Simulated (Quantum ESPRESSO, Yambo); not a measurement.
# NaCl (Fm-3m): changed settings of a GW run in Yambo

What do changed inputs do to GW on NaCl (Fm-3m)?

Main program and level: Yambo 5.3.0; PBE and many-body steps on it, plane waves.

Most raw output is cut from this account.

The database entry behind the starting cell differs from later determinations by our own check (an axis about 0.4 % short against later determinations), so it need not match the best structure at ambient conditions.

### Step 1. Starting point

The structure is cubic, space group Fm-3m (No. 225). Conventional cell: a = 5.620 Å, b = 5.620 Å, c = 5.620 Å, α = 90.00°, β = 90.00°, γ = 90.00°. Nearest to Na lie 6 Cl at 2.81 Å. Cl has 6 Na at 2.81 Å nearest. Farther neighbours and most contacts between anions are not listed.

Coordinates:

```xyz
2
Lattice="0.0000 2.8100 2.8100 2.8100 0.0000 2.8100 2.8100 2.8100 0.0000" Properties=species:S:1:pos:R:3 pbc="T T T"
Na    0.0000    0.0000    0.0000
Cl    2.8100    2.8100    2.8100
```

The cell and positions come from the Crystallography Open Database and are kept as given unless a step says otherwise.

### Step 2. Base

This step: Yambo 5.3.0; G0W0 on PBE, plane waves, norm-conserving pseudopotentials.

Now the one-shot GW correction: screening in the RPA, then the self-energy of the levels asked for.

gw2.in reads:

```
HF_and_locXC
gw0
dyson
ppa
em1d
rim_cut
RandQpts= 1000000
RandGvec= 1 RL
EXXRLvcs= 76 Ry
VXCRLvcs= 304 Ry
Chimod= "HARTREE"
% BndsRnXp
 1 | 221 |
%
NGsBlkXp= 17 Ry
% LongDrXp
 1 | 1 | 1 |
%
% GbndRnge
 1 | 221 |
%
DysSolver= "n"
ExtendOut
PPAPntXp= 27.21138 eV
% QPkrange
 1 | 1 | 7 | 10 |
%
```

On the command line:

```console
> OMP_NUM_THREADS=1 mpirun -n 4 yambo -F gw2.in -J gw2 -C gw2 > gw2.log
```

Run time: 2.1 min. Hardware: 4 MPI ranks of Arm Neoverse V2, shared host; peak memory 1.9 GiB.

Numbers from this step:

- G0W0 gap on the points computed: 8.148 eV
- starting gap on the mesh: 5.150 eV
- k of the valence top: 0, 0, 0
- k of the conduction bottom: 0, 0, 0
- least direct G0W0 gap on the computed points: 8.148 eV
- Z at the valence top: 0.8140
- Z at the conduction bottom: 0.8673

The gap on the mesh goes from 5.15 eV to 8.15 eV, a correction of +3.00 eV.

### Step 3. Damping of G

gw6.in, as its differences from gw2.in of step 2:

```diff
@@ -27 +27,2 @@
 %
+GDamping= 1.0 eV
```

On the command line:

```console
> OMP_NUM_THREADS=1 mpirun -n 4 yambo -F gw6.in -J gw6,gw2_W -C gw6 > gw6.log
```

Elapsed: 60 s, on 4 MPI ranks; peak memory 1.8 GiB; 4 min of CPU time.

Numbers from this step:

```yaml
g0w0_gap_on_the_points_computed: 8.157 eV
starting_gap_on_the_mesh: 5.150 eV
k_of_the_valence_top: 0, 0, 0
k_of_the_conduction_bottom: 0, 0, 0
least_direct_g0w0_gap_on_the_computed_points: 8.157 eV
z_at_the_valence_top: 0.8146
z_at_the_conduction_bottom: 0.8678
```

Against G0W0 in Yambo (4×4×4 mesh, 221 bands, screening to 231.3 eV, Godby-Needs plasmon pole), the gap moves by +0.009 eV.

### Step 4. Exchange cutoff

gw7.in reads:

```
HF_and_locXC
gw0
dyson
ppa
em1d
rim_cut
RandQpts= 1000000
RandGvec= 1 RL
EXXRLvcs= 19 Ry
VXCRLvcs= 304 Ry
Chimod= "HARTREE"
% BndsRnXp
 1 | 221 |
%
NGsBlkXp= 17 Ry
% LongDrXp
 1 | 1 | 1 |
%
% GbndRnge
 1 | 221 |
%
DysSolver= "n"
ExtendOut
PPAPntXp= 27.21138 eV
% QPkrange
 1 | 1 | 7 | 10 |
%
```

On the command line:

```console
> OMP_NUM_THREADS=1 mpirun -n 4 yambo -F gw7.in -J gw7,gw2_W -C gw7 > gw7.log
```

The job ended after 59 s (4 MPI ranks; peak memory 1.8 GiB; 4 min of CPU time).

Numbers from this step:

| Item | Value |
| --- | --- |
| G0W0 gap on the points computed | 8.231 eV |
| starting gap on the mesh | 5.150 eV |
| k of the valence top | 0, 0, 0 |
| k of the conduction bottom | 0, 0, 0 |
| least direct G0W0 gap on the computed points | 8.231 eV |
| Z at the valence top | 0.8140 |
| Z at the conduction bottom | 0.8673 |

### Step 5. Two empty bands

gw8.in reads:

```
HF_and_locXC
gw0
dyson
ppa
em1d
rim_cut
RandQpts= 1000000
RandGvec= 1 RL
EXXRLvcs= 76 Ry
VXCRLvcs= 304 Ry
Chimod= "HARTREE"
% BndsRnXp
 1 | 10 |
%
NGsBlkXp= 17 Ry
% LongDrXp
 1 | 1 | 1 |
%
% GbndRnge
 1 | 10 |
%
DysSolver= "n"
ExtendOut
PPAPntXp= 27.21138 eV
% QPkrange
 1 | 1 | 7 | 10 |
%
```

On the command line:

```console
> OMP_NUM_THREADS=1 mpirun -n 4 yambo -F gw8.in -J gw8 -C gw8 > gw8.log
```

Elapsed: 7.2 s, on 4 MPI ranks; peak memory 1.3 GiB.

The run ended normally, though the input holds a fault or crude settings.

The fault put into this input: two empty bands. It printed a gap of 9.09 eV, an artefact of the input.

### Step 6. Side by side

Times are wall times on 4 MPI ranks of Arm Neoverse V2, shared host, good to a factor of about two.

| run | mesh | bands | screening cutoff (eV) | DFT gap (eV) | gap on the mesh (eV) | direct (eV) | time |
| --- | --- | --- | --- | --- | --- | --- | --- |
| base | 4×4×4 | 221 | 231.3 | 5.150 | 8.148 | 8.148 | 2.1 min |
| damping of G | 4×4×4 | 221 | 231.3 | 5.150 | 8.157 | 8.157 | 60 s |
| exchange cutoff | 4×4×4 | 221 | 231.3 | 5.150 | 8.231 | 8.231 | 59 s |

### Step 7. Summary of results

```json
{
 "base": "8.148 eV",
 "damping of G": "8.157 eV",
 "exchange cutoff": "8.231 eV",
 "known limits": "not at the basis limit; coarse k mesh"
}
```

Damping of G: +0.009 eV against base (keys changed: GDamping). Exchange cutoff: +0.083 eV against base (keys changed: EXXRLvcs). Bands and cutoff are finite, so the gap is not at the basis limit. The miss can reach some tenths of an eV and take either sign; the mesh is an error of its own. In the G0W0 runs levels were corrected at 1 k point alone, so a gap called «on the mesh» is the least over those, and an edge elsewhere would be missed. The 4×4×4 mesh is coarse for this cell, which bears on the long-range parts of exchange and screening.

[Paths, hosts, dates, memory and timing lines, banners, echoed tables and standing remarks are left out of the program output.]

[Logs are printed without paths, hosts, clocks, repeated set-up lines and the standing remarks that a program may print on its own settings, such as how far it seeks lower states.]

[Runs of the session that timed out or met a known fault of the program may be left out.]

[Hosts, paths, dates, database ids (printed as entryN), source tags and the programs' standing remarks are cut or masked in the printed files.]

[This study's Quantum ESPRESSO runs used version 7.5.]
